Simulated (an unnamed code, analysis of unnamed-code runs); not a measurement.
# A defect in a sheet: V_Sn in monolayer SnS2, part 2 of 3

We look for the structure, spin, formation energy and gap states of neutral V_Sn in monolayer SnS2. Model: a cell of 27 host atoms with 1 Sn taken out.

unnamed code; plane-wave PAW DFT, PBEsol; supercells relaxed in a periodic cell with vacuum, the primitive cell and the final single points with the Coulomb interaction cut along the normal.

So far, gap on the k-mesh (eV): step 4 (band edges against the vacuum level) 1.53.

## (5) Relaxing the neutral defect

Level of this step: plane-wave PAW DFT, PBEsol, fully periodic cell with vacuum; relaxation of a defect in a monolayer at fixed charge, a uniform background where charged (unnamed code).

Atoms start from random displacements, so no symmetry is imposed. The relaxation runs in a plain periodic cell, 17 Å high against 33 Å with the cut-off, with 14 Å between the perfect sheet and its image; that is cheaper, but a defect with a dipole feels the field of its images there. Several total moments are run in turn (0 without spin polarisation, the others held), because an open shell can settle in more than one spin state.

The input, q0.relax_smeared/input.yaml:

```yaml
crystal:
  lattice:
    - [10.9374604, -8.6e-07, 0.0]
    - [-5.46872946, 9.47211899, 0.0]
    - [0.0, 0.0, 17.0]
  atoms:
    - { symbol: Sn, position: [0.33333333, 0.33333333, 0.5] }
    - { symbol: S, position: [0.11111111, 0.22222222, 0.41327876] }
    - { symbol: S, position: [0.22222222, 0.11111111, 0.58672124] }
    - { symbol: Sn, position: [0.33333333, 0.66666667, 0.5] }
    - { symbol: S, position: [0.11111111, 0.55555556, 0.41327876] }
    - { symbol: S, position: [0.22222222, 0.44444444, 0.58672124] }
    - { symbol: Sn, position: [0.33333333, 1.0, 0.5] }
    - { symbol: S, position: [0.11111111, 0.88888889, 0.41327876] }
    - { symbol: S, position: [0.22222222, 0.77777778, 0.58672124] }
    - { symbol: Sn, position: [0.66666667, 0.33333333, 0.5] }
    - { symbol: S, position: [0.44444444, 0.22222222, 0.41327876] }
    - { symbol: S, position: [0.55555556, 0.11111111, 0.58672124] }
    - { symbol: S, position: [0.44444444, 0.55555556, 0.41327876] }
    - { symbol: S, position: [0.55555556, 0.44444444, 0.58672124] }
    - { symbol: Sn, position: [0.66666667, 1.0, 0.5] }
    - { symbol: S, position: [0.44444444, 0.88888889, 0.41327876] }
    - { symbol: S, position: [0.55555556, 0.77777778, 0.58672124] }
    - { symbol: Sn, position: [1.0, 0.33333333, 0.5] }
    - { symbol: S, position: [0.77777778, 0.22222222, 0.41327876] }
    - { symbol: S, position: [0.88888889, 0.11111111, 0.58672124] }
    - { symbol: Sn, position: [1.0, 0.66666667, 0.5] }
    - { symbol: S, position: [0.77777778, 0.55555556, 0.41327876] }
    - { symbol: S, position: [0.88888889, 0.44444444, 0.58672124] }
    - { symbol: Sn, position: [1.0, 1.0, 0.5] }
    - { symbol: S, position: [0.77777778, 0.88888889, 0.41327876] }
    - { symbol: S, position: [0.88888889, 0.77777778, 0.58672124] }
basis:
  ecutwfc: 420
  xc_grid: 2
hamiltonian:
  xc: pbesol
kpoints:
  mp_grid: { grid: [2, 2, 1] }
scf:
  occupations: { method: fermi_dirac, width: 0.01 }
  max_iter: 100
output:
  forces: true
relax:
  f_tol: 0.02
  max_steps: 80
  random_displacement: { amplitude: 0.03, seed: 8664 }
```

Run with:

```bash
$ dft run input.yaml --threads 4 --pin off --max-ram 10362MiB --backend cpu --events-out ev --progress --plain --runs-dir out
```

Numbers of over 12 decimals in the logs are rounded to 6 here.

Output:

```text
[...]
Crystal: 26 atoms, lattice volume = 1761.216 Å³
Basis set: ecut = 420 eV, 34461 PW (Γ), exchange–correlation on 150×150×240 points (8 copies of the dense FFT grid, shifted against one another)
Bands: 136, of which v1, the nominal top of the filled ones, is band 110 counted from 1 (109 counted from 0)
Symmetry: 1 space group operations
k-points: 4
[...]
SCF iter   1: F=—  HF=-63530.632403 eV  |F-HF|=—  |Δ(HF+E_count)|=         —  Δρ=3.92e-3  dr2=3.69e-1  ethr=1.77e-3  ⟨swp⟩=8.2  Hψ=2612  notcnv=0  defer=24
[...]
SCF iter  13: F=-63530.525642 eV  HF=-63530.525644 eV  |F-HF|=2.04e-6  |Δ(HF+E_count)|=   1.67e-8  Δρ=7.81e-6  dr2=3.82e-6  ethr=4.55e-9  ⟨swp⟩=4.0  Hψ=1613  notcnv=0
SCF 1 converged in 13 iterations: F = -63530.525642 eV  dr2 = 3.82e-6
[...]
relax step   1: F+E_penalty+E_count = -63530.52564227 eV  Δ(F+E_penalty+E_count) = +0.000e0 eV  max|allowed force component| = 1.053e0 eV/Å  Δτ_max = 0.0000 Å  (13 SCF iters, dr2 threshold 1.00e-5 eV, accepted)
[...]
relax step   2: F+E_penalty+E_count = -63530.36266207 eV  Δ(F+E_penalty+E_count) = +1.630e-1 eV  max|allowed force component| = 6.786e-1 eV/Å  Δτ_max = 0.1836 Å  (8 SCF iters, dr2 threshold 6.93e-5 eV, rejected (line search))
relax step   3: F+E_penalty+E_count = -63530.82374494 eV  Δ(F+E_penalty+E_count) = -2.981e-1 eV  max|allowed force component| = 1.191e-1 eV/Å  Δτ_max = 0.0918 Å  (12 SCF iters, accepted)
relax step   4: F+E_penalty+E_count = -63530.86213937 eV  Δ(F+E_penalty+E_count) = -3.839e-2 eV  max|allowed force component| = 5.085e-2 eV/Å  Δτ_max = 0.1000 Å  (11 SCF iters, dr2 threshold 8.86e-7 eV, accepted)
relax step   5: F+E_penalty+E_count = -63530.87234868 eV  Δ(F+E_penalty+E_count) = -1.021e-2 eV  max|allowed force component| = 3.232e-2 eV/Å  Δτ_max = 0.0723 Å  (10 SCF iters, accepted)
relax step   6: F+E_penalty+E_count = -63530.87881344 eV  Δ(F+E_penalty+E_count) = -6.465e-3 eV  max|allowed force component| = 3.174e-2 eV/Å  Δτ_max = 0.0930 Å  (8 SCF iters, accepted)
relax step   7: F+E_penalty+E_count = -63530.88614797 eV  Δ(F+E_penalty+E_count) = -7.335e-3 eV  max|allowed force component| = 3.051e-2 eV/Å  Δτ_max = 0.1039 Å  (6 SCF iters, dr2 threshold 4.07e-7 eV, accepted)
relax step   8: F+E_penalty+E_count = -63530.89125349 eV  Δ(F+E_penalty+E_count) = -5.106e-3 eV  max|allowed force component| = 5.412e-2 eV/Å  Δτ_max = 0.0870 Å  (6 SCF iters, dr2 threshold 8.59e-7 eV, accepted)
relax step   9: F+E_penalty+E_count = -63530.90878513 eV  Δ(F+E_penalty+E_count) = -1.753e-2 eV  max|allowed force component| = 1.109e-1 eV/Å  Δτ_max = 0.1333 Å  (8 SCF iters, dr2 threshold 2.71e-6 eV, accepted)
relax step  10: F+E_penalty+E_count = -63531.08554909 eV  Δ(F+E_penalty+E_count) = -1.768e-1 eV  max|allowed force component| = 4.502e-1 eV/Å  Δτ_max = 0.1942 Å  (11 SCF iters, dr2 threshold 1.23e-5 eV, accepted)
relax step  11: F+E_penalty+E_count = -63531.18725743 eV  Δ(F+E_penalty+E_count) = -1.017e-1 eV  max|allowed force component| = 6.164e-1 eV/Å  Δτ_max = 0.0436 Å  (7 SCF iters, dr2 threshold 1.00e-4 eV, accepted)
relax step  12: F+E_penalty+E_count = -63532.01156054 eV  Δ(F+E_penalty+E_count) = -8.243e-1 eV  max|allowed force component| = 1.324e0 eV/Å  Δτ_max = 0.1945 Å  (7 SCF iters, dr2 threshold 1.00e-4 eV, accepted)
relax step  13: F+E_penalty+E_count = -63533.17106368 eV  Δ(F+E_penalty+E_count) = -1.160e0 eV  max|allowed force component| = 1.086e0 eV/Å  Δτ_max = 0.1949 Å  (6 SCF iters, dr2 threshold 1.00e-4 eV, accepted)
relax step  14: F+E_penalty+E_count = -63533.16367682 eV  Δ(F+E_penalty+E_count) = +7.387e-3 eV  max|allowed force component| = 2.013e0 eV/Å  Δτ_max = 0.1949 Å  (6 SCF iters, dr2 threshold 1.00e-4 eV, rejected (line search))
relax step  15: F+E_penalty+E_count = -63533.43269192 eV  Δ(F+E_penalty+E_count) = -2.616e-1 eV  max|allowed force component| = 4.571e-1 eV/Å  Δτ_max = 0.0948 Å  (9 SCF iters, accepted)
relax step  16: F+E_penalty+E_count = -63533.47513719 eV  Δ(F+E_penalty+E_count) = -4.245e-2 eV  max|allowed force component| = 1.453e-1 eV/Å  Δτ_max = 0.1000 Å  (6 SCF iters, dr2 threshold 3.70e-5 eV, accepted)
relax step  17: F+E_penalty+E_count = -63533.48242311 eV  Δ(F+E_penalty+E_count) = -7.286e-3 eV  max|allowed force component| = 2.542e-2 eV/Å  Δτ_max = 0.0416 Å  (6 SCF iters, dr2 threshold 2.13e-6 eV, accepted)
[...]
relax step  18: F+E_penalty+E_count = -63533.48328476 eV  Δ(F+E_penalty+E_count) = -8.616e-4 eV  max|allowed force component| = 9.640e-3 eV/Å  Δτ_max = 0.0155 Å  (7 SCF iters, accepted)
SCF converged after 7 iterations
Free energy (F): -63533.483285 eV
[...]
Internal energy: -63533.483285 eV  (E = F + TS)
E sigma→0 (E₀):  -63533.483285 eV
Fermi energy:    -1.292707 eV
[...]
--- Forces (eV/Å), atoms counted from 1 ---
  atom   1  Sn     0.00462353     0.00326357     0.00245766
  atom   2  S     -0.00182980     0.00106994    -0.00411726
  atom   3  S     -0.00058322    -0.00636522     0.00655980
  atom   4  Sn     0.00238770    -0.00404779    -0.00439130
  atom   5  S      0.00335126     0.00309288     0.00310471
  atom   6  S      0.00000366    -0.00294053    -0.00062880
  atom   7  Sn    -0.00327215    -0.00101662    -0.00728097
  atom   8  S      0.00212273     0.00606512     0.00542389
  atom   9  S     -0.00307923     0.00391660     0.00066864
  atom  10  Sn    -0.00914936     0.00470048     0.00109541
  atom  11  S      0.00309760    -0.00101442     0.00244491
  atom  12  S      0.00270687    -0.00723153     0.00087537
  atom  13  S     -0.00229240     0.00716424    -0.00076895
  atom  14  S      0.00518385    -0.00066550    -0.00149309
  atom  15  Sn     0.00758950    -0.00659386    -0.00621734
  atom  16  S      0.00028400     0.00508100     0.00534799
  atom  17  S     -0.00243129    -0.00091898     0.00095767
  atom  18  Sn     0.00204202     0.00149144     0.00406901
  atom  19  S     -0.00011960     0.00041245     0.00062479
  atom  20  S     -0.00226516     0.00391909     0.00092225
  atom  21  Sn    -0.00167214    -0.00008254    -0.00127722
  atom  22  S     -0.00113588     0.00230758     0.00033995
  atom  23  S     -0.00090203    -0.00246828    -0.00168396
  atom  24  Sn    -0.00543087    -0.00743616    -0.00964140
  atom  25  S     -0.00454915     0.00074377     0.00139251
  atom  26  S      0.00531576    -0.00245705     0.00118231
  max |Σ_I F_I| component: 3.34e-5 eV/Å
--- Relaxed structure (18 steps of the walk, 16 accepted, 0 SCFs on fresh bases) ---
  F+E_penalty+E_count = -63533.48328476 eV   max|allowed force component| = 9.640e-3 eV/Å
  atoms:
    - { symbol: Sn, position: [0.339680, 0.336798, 0.519641] }
    - { symbol: S, position: [0.136790, 0.245645, 0.416990] }
    - { symbol: S, position: [0.197146, 0.088013, 0.583504] }
    - { symbol: Sn, position: [0.318234, 0.666756, 0.500231] }
    - { symbol: S, position: [0.107529, 0.548356, 0.410646] }
    - { symbol: S, position: [0.215188, 0.449778, 0.591703] }
    - { symbol: Sn, position: [0.337975, 1.008803, 0.498516] }
    - { symbol: S, position: [0.118515, 0.883641, 0.408826] }
    - { symbol: S, position: [0.226274, 0.785172, 0.589928] }
    - { symbol: Sn, position: [0.664128, 0.336804, 0.519701] }
    - { symbol: S, position: [0.454303, 0.241599, 0.421972] }
    - { symbol: S, position: [0.557963, 0.088023, 0.583507] }
    - { symbol: S, position: [0.492622, 0.600251, 0.449117] }
    - { symbol: S, position: [0.532830, 0.398847, 0.613696] }
    - { symbol: Sn, position: [0.669728, 0.996855, 0.480756] }
    - { symbol: S, position: [0.432209, 0.883722, 0.408728] }
    - { symbol: S, position: [0.559114, 0.732830, 0.551079] }
    - { symbol: Sn, position: [0.995848, 0.324727, 0.501970] }
    - { symbol: S, position: [0.775903, 0.245667, 0.416948] }
    - { symbol: S, position: [0.879430, 0.091845, 0.578502] }
    - { symbol: Sn, position: [1.015571, 0.666789, 0.500394] }
    - { symbol: S, position: [0.774694, 0.600464, 0.449292] }
    - { symbol: S, position: [0.901558, 0.449691, 0.591784] }
    - { symbol: Sn, position: [0.994251, 0.996883, 0.480885] }
    - { symbol: S, position: [0.801051, 0.934743, 0.386823] }
    - { symbol: S, position: [0.840896, 0.732955, 0.551285] }
```

Elapsed: 3.5 min, on 4 threads of Arm Neoverse V2, shared host; peak memory 4.6 GiB.

In the next tables energies count from the displaced start, and moves from the positions in the input.

Step by step:

```tsv
step	energy less that of the first step (eV)	largest force component (eV/Å)
1	0.0000	1.0527
2	0.1630	0.6786
3	-0.2981	0.1191
4	-0.3365	0.0508
5	-0.3467	0.0323
6	-0.3532	0.0317
7	-0.3605	0.0305
8	-0.3656	0.0541
9	-0.3831	0.1109
10	-0.5599	0.4502
11	-0.6616	0.6163
12	-1.4859	1.3236
13	-2.6454	1.0858
14	-2.6380	2.0131
15	-2.9071	0.4571
16	-2.9495	0.1453
17	-2.9568	0.0254
18	-2.9576	0.0096
```

Relaxation steps 2, 14 were tried and not accepted.

The atoms that moved most (Å, from the sites as typed, ahead of the random displacement, the mean shift of all atoms taken out):

```tsv
atom	dx	dy	dz	length
S17	0.283	-0.427	-0.610	0.796
S22	-0.281	0.425	0.608	0.793
S26	-0.282	-0.425	-0.607	0.793
S13	0.280	0.423	0.605	0.789
S25	0.002	0.433	-0.454	0.628
S14	-0.001	-0.433	0.454	0.627
Sn15	0.049	-0.031	-0.331	0.336
Sn10	-0.049	0.032	0.331	0.336
```

Final coordinates:

```xyz
26
Lattice="10.9375 0.0000 0.0000 -5.4687 9.4721 0.0000 0.0000 0.0000 17.0000" Properties=species:S:1:pos:R:3
Sn    1.8734    3.1902    8.8339
S     0.1528    2.3268    7.0888
S     1.6750    0.8337    9.9196
Sn   -0.1656    6.3156    8.5039
S    -1.8227    5.1941    6.9810
S    -0.1061    4.2604   10.0589
Sn   -1.8203    9.5555    8.4748
S    -3.5361    8.3699    6.9500
S    -1.8190    7.4372   10.0288
Sn    5.4220    3.1902    8.8349
S     3.6477    2.2885    7.1735
S     5.6213    0.8338    9.9196
S     2.1054    5.6857    7.6350
S     3.6466    3.7779   10.4328
Sn    1.8736    9.4423    8.1728
S    -0.1056    8.3707    6.9484
S     2.1076    6.9414    9.3683
Sn    9.1162    3.0759    8.5335
S     7.1429    2.3270    7.0881
S     9.1165    0.8700    9.8345
Sn    7.4613    6.3159    8.5067
S     5.1894    5.6877    7.6380
S     7.4015    4.2595   10.0603
Sn    5.4229    9.4426    8.1750
S     3.6496    8.8540    6.5760
S     5.1889    6.9426    9.3718
```

The atoms nearest to the centre after the run:

```tsv
atom	distance (Å)
S17	1.874
S13	1.875
S22	1.876
S26	1.880
S25	3.186
S14	3.189
Sn1	3.608
Sn10	3.610
Sn15	3.610
Sn24	3.612
```

Among the atoms that came to bonding distance: S13–S17 2.14 Å (from 3.62); S26–S22 2.14 Å (from 3.62).

All neutral relaxations:

```tsv
moment (μB)	filling	outcome	structures computed	largest displacement from the input (Å)	added thickness (Å)	time
0	fixed	not converged	-	-	-	76 s
0	smeared	converged	18	0.80	0.91	3.5 min
2	smeared	timeout	7	-	-	5.9 min
```

With the common shift of the atoms taken out, the largest displacement is 0.80 Å, and the sheet with its defect is 0.91 Å thicker than the perfect one.

[end of part 2 of 3]

[Logs are printed without paths, hosts, clocks, repeated set-up lines and the standing remarks that a program may print on its own settings, such as how far it seeks lower states.]

[Hosts, paths, dates, database ids (printed as entryN), source tags and the programs' standing remarks are cut or masked in the printed files.]

[Maps of the electrostatic potential energy from the unnamed code leave out the sawtooth potential of an applied field or a dipole correction, so their vacuum need not be flat.]
